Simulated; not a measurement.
## Preparing BiBrO (P4/nmm) as a host crystal

Aim: the runs on the perfect crystal BiBrO (P4/nmm) that a defect calculation needs first.

Main program and level: unnamed code; plane-wave PAW DFT, PBEsol; single point of the host's primitive cell on a dense mesh, in the first sound run; inputs show where later runs differ.

Most raw output is cut from this account.

### Step 1. Set-up

Symmetry: P4/nmm, No. 129, tetragonal system. The conventional cell has a = 3.905 Å, b = 3.905 Å, c = 8.339 Å, α = 90.00°, β = 90.00°, γ = 90.00°. Nearest to Bi lie 4 O at 2.32 Å and 4 Br at 3.16 Å. Nearest to Br lie 4 Bi at 3.16 Å. Nearest to O lie 4 Bi at 2.32 Å. Farther neighbours and most contacts between anions are not listed.

### Step 2. Primitive cell on a dense mesh

A dense mesh gives the host's converged energy, against which the supercell's sampling is tested.

dense/input.yaml reads:

```yaml
crystal:
  lattice:
    - [3.9050752115, 0.0, 0.0]
    - [0.0, 3.9050752115, 0.0]
    - [0.0, 0.0, 8.3389977327]
  atoms:
    - { symbol: Bi, position: [0.0, 0.5, 0.849602579] }
    - { symbol: Bi, position: [0.5, 0.0, 0.150397421] }
    - { symbol: Br, position: [0.5, 0.0, 0.6641212579] }
    - { symbol: Br, position: [0.0, 0.5, 0.3358787421] }
    - { symbol: O, position: [0.0, 0.0, 0.0] }
    - { symbol: O, position: [0.5, 0.5, 0.0] }
basis:
  ecutwfc: 420
  xc_grid: 2
hamiltonian:
  xc: pbesol
kpoints:
  mp_grid: { grid: [7, 7, 4] }
scf:
  occupations: { method: fermi_dirac, width: 0.01 }
  max_iter: 80
```

Launch:

```bash
$ dft run input.yaml --threads 4 --pin off --max-ram 15073MiB --backend cpu --events-out ev --progress --plain --runs-dir out
```

It took 2.1 s on 4 threads of Arm Neoverse V1, shared host; peak memory 0.46 GiB.

### Step 3. Self-consistent run

This step: plane-wave PAW DFT, PBEsol; single point of the defect-free supercell, a test of its k-points.

System of this step: BiBrO (P4/nmm). The cell holds 108 atoms: 36 Bi, 36 Br and 36 O. Its edges and angles: a = 11.715 Å, b = 11.715 Å, c = 16.678 Å, α = 90.0°, β = 90.0°, γ = 90.0°.

pristine.sampling/input.yaml reads:

```yaml
crystal:
  lattice:
    - [11.7152256344, 0.0, 0.0]
    - [0.0, 11.7152256344, 0.0]
    - [0.0, 0.0, 16.6779954654]
  atoms:
    - { symbol: Bi, position: [0.0, 0.1666666667, 0.4248012895] }
    - { symbol: Bi, position: [0.1666666667, 0.0, 0.0751987105] }
    - { symbol: Br, position: [0.1666666667, 0.0, 0.332060629] }
    - { symbol: Br, position: [0.0, 0.1666666667, 0.167939371] }
    - { symbol: O, position: [0.0, 0.0, 0.0] }
    - { symbol: O, position: [0.1666666667, 0.1666666667, 0.0] }
    - { symbol: Bi, position: [0.0, 0.1666666667, 0.9248012895] }
    - { symbol: Bi, position: [0.1666666667, 0.0, 0.5751987105] }
    - { symbol: Br, position: [0.1666666667, 0.0, 0.832060629] }
    - { symbol: Br, position: [0.0, 0.1666666667, 0.667939371] }
    - { symbol: O, position: [0.0, 0.0, 0.5] }
    - { symbol: O, position: [0.1666666667, 0.1666666667, 0.5] }
    - { symbol: Bi, position: [0.0, 0.5, 0.4248012895] }
    - { symbol: Bi, position: [0.1666666667, 0.3333333333, 0.0751987105] }
    - { symbol: Br, position: [0.1666666667, 0.3333333333, 0.332060629] }
    - { symbol: Br, position: [0.0, 0.5, 0.167939371] }
    - { symbol: O, position: [0.0, 0.3333333333, 0.0] }
    - { symbol: O, position: [0.1666666667, 0.5, 0.0] }
    - { symbol: Bi, position: [0.0, 0.5, 0.9248012895] }
    - { symbol: Bi, position: [0.1666666667, 0.3333333333, 0.5751987105] }
    - { symbol: Br, position: [0.1666666667, 0.3333333333, 0.832060629] }
    - { symbol: Br, position: [0.0, 0.5, 0.667939371] }
    - { symbol: O, position: [0.0, 0.3333333333, 0.5] }
    - { symbol: O, position: [0.1666666667, 0.5, 0.5] }
    - { symbol: Bi, position: [0.0, 0.8333333333, 0.4248012895] }
    - { symbol: Bi, position: [0.1666666667, 0.6666666667, 0.0751987105] }
    - { symbol: Br, position: [0.1666666667, 0.6666666667, 0.332060629] }
    - { symbol: Br, position: [0.0, 0.8333333333, 0.167939371] }
    - { symbol: O, position: [0.0, 0.6666666667, 0.0] }
    - { symbol: O, position: [0.1666666667, 0.8333333333, 0.0] }
[... 72 atom lines left out ...]
    - { symbol: Bi, position: [0.6666666667, 0.8333333333, 0.9248012895] }
    - { symbol: Bi, position: [0.8333333333, 0.6666666667, 0.5751987105] }
    - { symbol: Br, position: [0.8333333333, 0.6666666667, 0.832060629] }
    - { symbol: Br, position: [0.6666666667, 0.8333333333, 0.667939371] }
    - { symbol: O, position: [0.6666666667, 0.6666666667, 0.5] }
    - { symbol: O, position: [0.8333333333, 0.8333333333, 0.5] }
basis:
  ecutwfc: 420
  xc_grid: 2
hamiltonian:
  xc: pbesol
kpoints:
  mp_grid: { grid: [1, 1, 1] }
scf:
  occupations: { method: fermi_dirac, width: 0.01 }
  max_iter: 80
```

It took 31 s on 4 threads; peak memory 3.4 GiB; 2 min of CPU time.

Numbers from this step:

| Quantity | Value |
| --- | --- |
| energy over dense mesh | 0.009539 eV/atom |

### Step 4. Defect free supercell relaxed from its symmetric sites

This cell, the one that will hold the defects, is built from the relaxed host. Its coarser k-points can move the atoms a little, so it is relaxed from the symmetric sites, as the reference for the test of stability.

This step: plane-wave PAW DFT, PBEsol; relaxation of the defect-free supercell from its symmetric sites.

pristine.symmetric/input.yaml, as its differences from pristine.sampling/input.yaml of step 3:

```diff
@@ -53 +53,12 @@
   max_iter: 80
+output:
+  forces: true
+relax:
+  f_tol: 0.01
+  max_steps: 60
+  escape_saddle: false
+checkpoint:
+  write: "../pristine.symmetric.run"
+  compress: false
+  write_wavefunctions: false
+  write_every: 100000
```

The job ended after 1.9 min (4 threads; peak memory 3.4 GiB; 7.4 min of CPU time).

Relaxation path:

| step | energy less that of the first step (eV) | largest force component (eV/Å) |
| --- | --- | --- |
| 1 | 0.0000 | 0.0413 |
| 2 | -0.0043 | 0.0476 |
| 3 | -0.0070 | 0.0009 |
| 4 | -0.0070 | 0.0009 |

The run keeps the 288 symmetry operations that it works with, so distortions that break them were not tested.

First to last step the energy falls by 0.007 eV; the largest move, 0.009 Å, is that of Br4 and 35 other atoms alike.

### Step 5. Defect free supercell relaxed from displaced atoms

This step: plane-wave PAW DFT, PBEsol; relaxation of the defect-free supercell from random displacements, a test of the host's stability.

pristine.rattled/input.yaml, as its differences from pristine.symmetric/input.yaml of step 4:

```diff
@@ -57,6 +57,6 @@
   f_tol: 0.01
-  max_steps: 60
-  escape_saddle: false
+  max_steps: 120
+  random_displacement: { amplitude: 0.08, seed: 57 }
 checkpoint:
-  write: "../pristine.symmetric.run"
+  write: "../pristine.rattled.run"
   compress: false
```

Run time: 3.2 min. Hardware: 4 threads; peak memory 3.5 GiB.

Relaxation path:

| step | energy less that of the first step (eV) | largest force component (eV/Å) |
| --- | --- | --- |
| 1 | 0.0000 | 1.3887 |
| 2 | -0.9503 | 1.4665 |
| 3 | -2.5205 | 0.0383 |
| 4 | -2.5205 | 0.0381 |
| 5 | -2.5268 | 0.0097 |

The atoms that moved most (Å, from the sites as typed, ahead of the random displacement, the mean shift of all atoms taken out):

| atom | dx | dy | dz | length |
| --- | --- | --- | --- | --- |
| Br87 | -0.003 | 0.001 | 0.017 | 0.017 |
| Br99 | -0.002 | 0.000 | 0.017 | 0.017 |
| Br100 | 0.003 | -0.001 | -0.016 | 0.017 |
| Br52 | 0.003 | 0.000 | -0.016 | 0.016 |
| Br51 | -0.003 | 0.001 | 0.016 | 0.016 |
| Br27 | -0.002 | 0.000 | 0.016 | 0.016 |
| Br88 | 0.003 | 0.000 | -0.016 | 0.016 |
| Br75 | -0.002 | 0.000 | 0.016 | 0.016 |

The relaxation ends 23 meV an atom lower than the displaced start, with a largest force component of 0.0097 eV/Å.

### Step 6. Outcome

* supercell relaxed in its symmetry less the displaced and relaxed one: 0.000 eV
* energy an atom at the zone centre alone less that on the dense mesh: 0.010 eV

In words: Step 5: The energy fell by 2.527 eV from the randomly displaced start; against the sites as typed, Br87 ends farthest off, by 0.02 Å, once the mean shift is taken out. The displaced cell ends within 0.01 eV of the symmetric one relaxed in its symmetry, so no lower structure shows in this supercell. All at zero temperature.

[Logs are printed without paths, hosts, clocks, repeated set-up lines and the standing remarks that a program may print on its own settings, such as how far it seeks lower states.]

[Hosts, paths, dates, database ids (printed as entryN), source tags and the programs' standing remarks are cut or masked in the printed files.]

[Runs of the host that timed out are not shown.]

[For some hosts the program warned that the k-mesh of the response run may be too coarse for force constants and the static dielectric constant; such warnings are not always shown.]

[The program warned that the k-mesh of a response run behind this text may be too coarse: force constants, and the static dielectric constant and all else formed from them, are not shown converged.]
